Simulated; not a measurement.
## AlPO4 (P3_121):H_i (+1), local modes and isotope shifts

Which modes are local to H_i in AlPO4 (P3_121), and how do they shift with mass?

Program: an electronic-structure code. Level of theory: plane-wave PAW DFT, LDA; finite-displacement force constants among the atoms nearest to a defect, the others at rest. Results are calculated unless marked as measured.

### 1. Set-up

The cell holds 109 atoms: 18 Al, 18 P, 72 O and 1 H. Cell: a = 9.771 Å, b = 14.657 Å, c = 10.848 Å, α = 90.0°, β = 90.0°, γ = 120.0°. It derives from AlPO4 (space group P3_121). Nearest the centre at fractional (0.169, 0.379, 0.330): O31 at 0.99 Å, Al19 at 1.18 Å, H109 at 1.65 Å, O16 at 2.04 Å, O29 at 2.13 Å, P24 at 2.46 Å, O8 at 2.66 Å, O25 at 2.87 Å. The cell carries charge +1.

The cell's shortest repeat is 9.8 Å.

### 2. Vibrational modes, charge +1

Forces under small displacements give the force constants. A mode that lives on the defect needs only the atoms around it, at up to six displacements each.

The 8 atoms nearest to the defect's light atom are displaced in turn, the others stay at rest.

File phon.qp1/input.yaml:

```yaml
crystal:
  lattice:
    - [9.7710133, 6.0e-08, 0.0]
    - [-7.32826005, 12.69291856, 0.0]
    - [0.0, 0.0, 10.84763661]
  atoms:
    - { symbol: Al, position: [0.23033162468, -0.00260917106, 0.33171985993] }
    - { symbol: Al, position: [0.00851249759, 0.1503582561, 0.67062354028] }
[... 2 atom lines left out ...]
    - { symbol: P, position: [-0.00140493346, 0.14789391276, 0.16179597887] }
    - { symbol: P, position: [0.27363629805, 0.17702476912, 0.500866218] }
    - { symbol: O, position: [0.13294942623, 0.13293864666, 0.11504692026] }
    - { symbol: O, position: [0.29399666946, 0.28236609887, 0.45603887546] }
[... 4 atom lines left out ...]
    - { symbol: O, position: [0.21169211657, 0.09973970981, 0.39330229162] }
[... 2 atom lines left out ...]
    - { symbol: O, position: [0.05465058118, 0.22585526816, 0.27037191164] }
[... 1 atom line left out ...]
    - { symbol: O, position: [0.15735093576, 0.13397802638, 0.60818276177] }
    - { symbol: Al, position: [0.22508300221, 0.32315653265, 0.3347871624] }
[... 1 atom line left out ...]
    - { symbol: Al, position: [0.26844497346, 0.51513098844, -0.00433205276] }
[... 1 atom line left out ...]
    - { symbol: P, position: [-0.0045986342, 0.49046616113, 0.15859231138] }
    - { symbol: P, position: [0.2484515921, 0.50177716901, 0.50496560353] }
    - { symbol: O, position: [0.13053262101, 0.47565465084, 0.11350820365] }
    - { symbol: O, position: [0.27881004611, 0.59977388762, 0.43839989744] }
[... 1 atom line left out ...]
    - { symbol: O, position: [0.40071732492, 0.50377067125, 0.53354920175] }
    - { symbol: O, position: [0.36173126343, 0.39159004597, 0.22366273975] }
[... 1 atom line left out ...]
    - { symbol: O, position: [0.15018179634, 0.40232720022, 0.41072235989] }
[... 1 atom line left out ...]
    - { symbol: O, position: [0.43970058857, 0.5296526403, 0.05994130255] }
    - { symbol: O, position: [0.04985819745, 0.5673665261, 0.26716338479] }
[... 1 atom line left out ...]
    - { symbol: O, position: [0.14167928698, 0.47283186131, 0.61545865535] }
    - { symbol: Al, position: [0.22667328837, 0.66450695292, 0.32760572757] }
[... 9 atom lines left out ...]
    - { symbol: O, position: [0.36801973449, 0.71419091848, 0.21274941114] }
[... 12 atom lines left out ...]
    - { symbol: P, position: [0.79316013545, 0.18576423, 0.49467961869] }
[... 1 atom line left out ...]
    - { symbol: O, position: [0.84727146761, 0.29665194528, 0.43433024656] }
[... 1 atom line left out ...]
    - { symbol: O, position: [0.94500530994, 0.19726116016, 0.54736074568] }
    - { symbol: O, position: [0.86562543043, 0.0427375759, 0.20873672888] }
[... 1 atom line left out ...]
    - { symbol: O, position: [0.72216468481, 0.10394084652, 0.39309874556] }
[... 1 atom line left out ...]
    - { symbol: O, position: [0.94315861336, 0.19257334858, 0.0589615488] }
[... 3 atom lines left out ...]
    - { symbol: Al, position: [0.73948165685, 0.33286101194, 0.32907160517] }
    - { symbol: Al, position: [0.49489602461, 0.48375263153, 0.66202307299] }
[... 2 atom lines left out ...]
    - { symbol: P, position: [0.49719048638, 0.49309048052, 0.16948992612] }
[... 1 atom line left out ...]
    - { symbol: O, position: [0.62723053111, 0.47190678578, 0.12606091236] }
[... 2 atom lines left out ...]
    - { symbol: O, position: [0.92784041382, 0.53115212167, 0.54722303793] }
    - { symbol: O, position: [0.86419282932, 0.38352385499, 0.20407574651] }
[... 4 atom lines left out ...]
    - { symbol: O, position: [0.55625220749, 0.57618455567, 0.27066674849] }
[... 20 atom lines left out ...]
    - { symbol: H, position: [0.02412914227, 0.36035016458, 0.42237203103] }
  host:
    repeats: [2, 3, 1]
    atoms:
      - { symbol: Al, position: [0.46145726, 0.0, 0.33333333] }
      - { symbol: Al, position: [0.0, 0.46145726, 0.66666667] }
      # ... 16 more atoms of the perfect host
total_charge: 1
basis:
  ecutwfc: 420
  xc_grid: 2
hamiltonian:
  xc: lda
kpoints:
  mp_grid: { grid: [1, 1, 1] }
scf:
  occupations: { method: fermi_dirac, width: 0.01 }
  max_iter: 100
output: {}
checkpoint:
  read: "../qp1.relax_smeared.run"
  write: "../phon.qp1.run"
  compress: false
  write_wavefunctions: false
  write_every: 100000
phonons:
  supercell: [1, 1, 1]
  displaced_sites: [18, 23, 30, 35, 59, 61, 63, 108]
```

On the command line:

```console
$ dft run input.yaml --threads 4 --pin off --max-ram 7536MiB --backend cpu --events-out ev --progress --plain --runs-dir out
```

Numbers of over 12 decimals in the logs are rounded to 6 here.

Log:

```text
[... repeated set-up lines and file paths are left out, and long positions are rounded to six places ...]
Engine: dft, x86_64-unknown-linux-gnu
Pseudopotentials: kind: paw
Pseudopotential: Al, paw, valence charge 3, recommended cutoff 420 eV (normal), Al.paw
Pseudopotential: P, paw, valence charge 5, recommended cutoff 420 eV (normal), P.paw
Pseudopotential: O, paw, valence charge 6, recommended cutoff 420 eV (normal), O.paw
Pseudopotential: H, paw, valence charge 1, recommended cutoff 420 eV (normal), H.paw
Functional definition: SPW92
  exchange = slater_x
  correlation = pw_c
Crystal: 109 atoms, lattice volume = 1345.353 Å³
Basis set: ecut = 420 eV, 26349 PW (Γ), exchange–correlation on 144×200×150 points (8 copies of the dense FFT grid, shifted against one another)
Bands: 397, of which v1, the nominal top of the filled ones, is band 288 counted from 1 (287 counted from 0)
Symmetry: 1 space group operations
k-points: 1
Non-local potential: Al, projectors of the file, l = 0: 2, l = 1: 2, l = 2: 1
Non-local potential: P, projectors of the file, l = 0: 2, l = 1: 2, l = 2: 2
Non-local potential: O, projectors of the file, l = 0: 2, l = 1: 2, l = 2: 1
Non-local potential: H, projectors of the file, l = 0: 2, l = 1: 1
PAW form: soft (Blöchl's): semilocal exchange-correlation on the pseudo side does not see the compensation charge
PAW frozen core: Al, regenerated for the run's functional, and the local potential with it (the file was generated under x = pbe(κ = 0.804, μ = 0.219515), c = pbe(β = 0.066725))
PAW frozen core: P, regenerated for the run's functional, and the local potential with it (the file was generated under x = pbe(κ = 0.804, μ = 0.219515), c = pbe(β = 0.066725))
PAW frozen core: O, regenerated for the run's functional, and the local potential with it (the file was generated under x = pbe(κ = 0.804, μ = 0.219515), c = pbe(β = 0.066725))
PAW one-centre angular grid: Al, 110 points (default); XC on 64 Gauss nodes
PAW one-centre angular grid: P, 110 points (default); XC on 64 Gauss nodes
PAW one-centre angular grid: O, 110 points (default); XC on 64 Gauss nodes
PAW one-centre angular grid: H, 110 points (default); XC on 64 Gauss nodes
Initial density: read from a saved state, or passed on in memory by an earlier SCF of this step, an earlier step, the calling program or the single point that the run made first
Initial wavefunctions: those read from a saved state, or passed on in memory by an earlier step or the calling program
Functional: x = slater, c = lda
iter 1 solved again at ethr=4.29e-12 eV; its pass at ethr=3.10e-3 eV (dr2=2.47e-8 eV) is discarded
SCF iter   1: F=—  HF=-62407.509581 eV  |F-HF|=—  |Δ(HF+E_count)|=         —  Δρ=1.13e-6  dr2=2.47e-8  ethr=4.29e-12  ⟨swp⟩=2.0  Hψ=1104  notcnv=0
preconditioner: auto → Resta (q_TF=auto, 2.369 Å⁻¹)  ε∞=3.1  [insulator: Δε(μ)=5.622 eV  Ē_g=16.757 eV  σ=0.010 eV  W_gap=1.00  n_scr=302 (ndim 8)  ℏωp=24.3 eV  f_vac=0.094  D(μ)=0.00/eV (n_scr^D=0)  ε∞_Penn≈3.1]
SCF iter   2: F=—  HF=-62407.509581 eV  |F-HF|=—  |Δ(HF+E_count)|=  5.82e-10  Δρ=6.27e-7  dr2=1.01e-8  ethr=4.29e-12  ⟨swp⟩=2.0  Hψ=526  notcnv=0
SCF iter   3: F=—  HF=-62407.509581 eV  |F-HF|=—  |Δ(HF+E_count)|=  9.90e-10  Δρ=5.66e-7  dr2=3.59e-9  ethr=1.75e-12  ⟨swp⟩=2.0  Hψ=662  notcnv=0
SCF iter   4: F=-62407.509581 eV  HF=-62407.509581 eV  |F-HF|=7.28e-12  |Δ(HF+E_count)|=  6.84e-10  Δρ=5.71e-8  dr2=3.89e-11  ethr=1.00e-12  ⟨swp⟩=6.0  Hψ=1868  notcnv=0
SCF 1 converged in 4 iterations: F = -62407.509581 eV  dr2 = 3.89e-11
[...]
SCF 2 converged in 9 iterations: F = -62407.509529 eV  dr2 = 7.49e-13
[...]
SCF 3 converged in 4 iterations: F = -62407.509553 eV  dr2 = 3.19e-12
[...]
SCF 4 converged in 8 iterations: F = -62407.509554 eV  dr2 = 5.15e-12
[...]
SCF 5 converged in 4 iterations: F = -62407.509561 eV  dr2 = 2.95e-12
[...]
eigensolver tolerance schedule calibrated: the retry pair's looser diagonalisation under-reported the residual by θ = 0.62 (0.10/decade); [...]
[...]
eigensolver tolerance schedule calibrated: the retry pair's looser diagonalisation under-reported the residual by θ = 0.64 (0.10/decade); [...]
[...]
eigensolver tolerance schedule calibrated: the retry pair's looser diagonalisation under-reported the residual by θ = 0.63 (0.10/decade); [...]
[...]
SCF 45 converged in 4 iterations: F = -62407.509438 eV  dr2 = 6.00e-12
[...]
SCF 46 converged in 9 iterations: F = -62407.509549 eV  dr2 = 8.14e-13
[...]
SCF 47 converged in 5 iterations: F = -62407.509563 eV  dr2 = 1.36e-12
[...]
eigensolver tolerance schedule calibrated: the retry pair's looser diagonalisation under-reported the residual by θ = 0.62 (0.10/decade); [...]
[...]
SCF 48 converged in 9 iterations: F = -62407.509512 eV  dr2 = 1.27e-12
[...]
SCF 49 converged in 4 iterations: F = -62407.509513 eV  dr2 = 3.46e-12
SCF converged after 4 iterations
Free energy (F): -62407.509581 eV
Harris-Foulkes:  -62407.509581 eV  (|F-HF|=7.28e-12)
Internal energy: -62407.509581 eV  (E = F + TS)
E sigma→0 (E₀):  -62407.509581 eV
Fermi energy:    5.142582 eV
--- Per-component energies (eV) ---
  E_band       = -2693.331461
  E_kinetic    = 14664.430298
  E_local      = -36314.873719  (includes V_loc(G=0)·N_el)
  E_nonlocal   = 4378.160536
  E_hartree    = 12969.868638
  E_xc         = -7077.553609
  E_vxc        = -8399.367211  (∫ρ·V_xc dr)
  E_paw        = -28372.933225  (= ΣΔE_a)
  E_vpaw       = -2961.603806  (= ΣTr[D̂ρ^β])
  E_aug_tail   = 0.185145  (compensation charges beyond the density's cutoff)
  E_ewald      = -22664.887217
  E_core_change = 10.093571  (= ΣΔE_core)
  E_smearing   = -0.000000  (= −TS)
  E_closure    = -0.000000  (closes the sum)
  E_deformation_potential = 11.917012  (in the stress; not in F)
  Σ components = -62407.509581   (vs F -62407.509581, Δ=0.00e0)
--- Forces (eV/Å), atoms counted from 1 ---
  atom   1  Al     0.00025557     0.00018289    -0.00001999
  atom   2  Al    -0.00049377     0.00014980    -0.00080517
  [... 5 atoms left out ...]
  atom   8  O     -0.00018215     0.00052759    -0.00008122
  [... 7 atoms left out ...]
  atom  16  O      0.00015237     0.00296831     0.00204909
  [... 2 atoms left out ...]
  atom  19  Al     0.00475646    -0.00257780    -0.00027771
  [... 4 atoms left out ...]
  atom  24  P     -0.00185268    -0.00026236    -0.00123624
  atom  25  O     -0.00266998    -0.00026933    -0.00012181
  [... 2 atoms left out ...]
  atom  28  O      0.00057669    -0.00163185     0.00013758
  atom  29  O      0.00032582     0.00097611    -0.00087098
  [... 1 atom left out ...]
  atom  31  O      0.00780244     0.00041888    -0.00080799
  [... 30 atoms left out ...]
  atom  62  O      0.00005442    -0.00271016     0.00251634
  [... 46 atoms left out ...]
  atom 109  H     -0.00488525    -0.00134784     0.00545494
  max |Σ_I F_I| component: 1.29e-6 eV/Å
--- Band table (eV) ---
  k-point 0: bands = ["-18.8052", "-18.0859", "-17.8373", "-17.7485", [... 389 left out ...] "13.7874", "13.8036", "13.8408", "13.8562"]
--- Phonons: 48 displaced members + reference (amplitude 0.0025 Å, Σ member SCF iterations 320) ---
  symmetry images taken by strict's conditions (phonons.symmetry_images: auto; settled by no image being taken that strict refuses)
  force constants formed among 8 of 109 sites (Al 18, P 23, O 30, O 35, P 59, O 61, O 63, H 108); the other 101 at rest. The modes move the named sites alone.
  the frequencies, the zero-point energy and the sums are of the block with the acoustic sum rule laid on its rows. Row sums over every site: 2.3e-4 eV/Å² at the most
  transpose residual: 5.0e-4 eV/Å²
  largest component of a force at the reference: 7.8e-3 eV/Å on a named site, 3.8e-3 eV/Å on a site at rest
  frequencies among the named sites at Γ of the cell (cm⁻¹): 198.52 279.54 305.57 318.60 335.77 367.58 391.62 419.83 431.31 468.77 562.45 572.27 584.70 678.30 693.45 797.23 827.35 841.23 924.64 1052.93 1139.67 1185.14 1339.13 2120.66
  unstable modes among the named sites: 0
  frequencies as built, with no sum rule (cm⁻¹): 198.52 279.54 305.57 318.60 335.77 367.58 391.62 419.83 431.31 468.78 562.45 572.27 584.70 678.30 693.45 797.23 827.35 841.23 924.64 1052.92 1139.67 1185.14 1339.11 2120.67
  zero-point energy: 1.043715 eV/cell   skipped modes (ω ≤ 0): 0
  not written: the harmonic force-constant file, the file of eigenvectors (these modes' are written with the force constants), the density of states and the dispersion, which are of every site
```

Elapsed: 5.6 min, on 4 threads of AMD EPYC 9R14 (Zen 4), shared host; peak memory 1.9 GiB; 21 min of CPU time.

Reading the cycles: dr2 is the Hartree energy of the density residual (eV), the measure of convergence; HF is the Harris–Foulkes estimate of the energy, which meets the free energy F at convergence.

Frequencies (cm⁻¹): 199, 280, 306, 319, 336, 368, 392, 420, 431, 469, 562, 572, 585, 678, 693, 797, 827, 841, 925, 1053, 1140, 1185, 1339, 2121.

The highest modes, neighbours within 0.3 cm⁻¹ together, with the atoms that hold the largest share of the mass-weighted motion:

| mode (cm⁻¹) | modes | mostly on | share |
| --- | --- | --- | --- |
| 2121 | 1 | H109 | 0.91 |
| 1339 | 1 | H109 | 0.92 |
| 1185 | 1 | O36 | 0.67 |
| 1140 | 1 | O64 | 0.66 |
| 1053 | 1 | H109 | 0.72 |
| 925 | 1 | O62 | 0.48 |
| 841 | 1 | P24 | 0.94 |
| 827 | 1 | O31 | 0.55 |
| 797 | 1 | P60 | 0.96 |
| 693 | 1 | P60 and 4 O | 0.80 |
| 678 | 1 | 4 O atoms | 0.48 |
| 585 | 1 | Al19 | 0.92 |

Displacements in the mode at 2121 cm⁻¹, the longest set to 1:

```
atom      x      y      z
H109  -0.88  -0.45   0.14
 O31   0.06   0.03  -0.01
 O62  -0.01  -0.02   0.00
```

The same force constants with one atom's mass changed (harmonic; one of equivalent atoms and modes; a selection: the three modes with most weight on each atom were tried, and rows pass where the shift fits the atom's share). 0.113 u is the muon, whose zero-point motion makes the harmonic value poor.

| atom | mass (u) | new mass (u) | mode (cm⁻¹) | with the new mass (cm⁻¹) | old over new |
| --- | --- | --- | --- | --- | --- |
| H109 | 1.008 | 0.113 | 2121 | 6074 | 0.349 |
| H109 | 1.008 | 2.014 | 2121 | 1572 | 1.349 |
| H109 | 1.008 | 2.014 | 1339 | 998 | 1.341 |
| H109 | 1.008 | 3.016 | 2121 | 1348 | 1.573 |
| O62 | 15.999 | 17.999 | 925 | 898 | 1.029 |
| O31 | 15.999 | 17.999 | 827 | 802 | 1.031 |
| O31 | 15.999 | 17.999 | 336 | 328 | 1.025 |
| O62 | 15.999 | 17.999 | 319 | 302 | 1.056 |
| O31 | 15.999 | 17.999 | 306 | 295 | 1.035 |

### 3. Results

| Property | Result |
| --- | --- |
| atoms displaced | 8 |
| highest modes | 2121, 1339, 1185, 1140 cm⁻¹ |
| highest mode lies on | H109, share 0.91 |

What this shows: The highest mode among the displaced atoms lies at 2121 cm⁻¹, with a share of 0.91 on H109. More than 3 % above the host's highest zone-centre mode (1238 cm⁻¹, from a linear-response run of the host's unit cell, which may be at another functional or a lower cutoff, so it is good to some per cent) lie 2121 cm⁻¹ (H109), 1339 cm⁻¹ (H109). A mode above the host's spectrum can't spread into the crystal, and holding atoms can only lower the highest mode, so that one is local unless the host has higher modes off the zone centre. In the relaxed cell the nearest neighbours of H109 are O31 at 1.07 Å, O62 at 1.50 Å and P24 at 2.32 Å. Deuterium moves the 2121 cm⁻¹ mode to 1572 cm⁻¹, a ratio of 1.349 against √2 = 1.414 for a hydrogen on a fixed wall. These values are harmonic: anharmonicity lowers a free stretch of hydrogen by some per cent, and for hydrogen in a short hydrogen bond or a bridge it is much larger. Limits: harmonic modes at zero temperature, the far atoms held, one cell of 109 atoms sampled at the zone centre, and LDA's own bond lengths, which move frequencies by a few per cent.

[Logs are printed without paths, hosts, clocks, repeated set-up lines and the standing remarks that a program may print on its own settings, such as how far it seeks lower states.]

[Hosts, paths, dates, database ids (printed as entryN), source tags and the programs' standing remarks are cut or masked in the printed files.]

[For some hosts the program warned that the k-mesh of the response run may be too coarse for force constants and the static dielectric constant; such warnings are not shown here.]
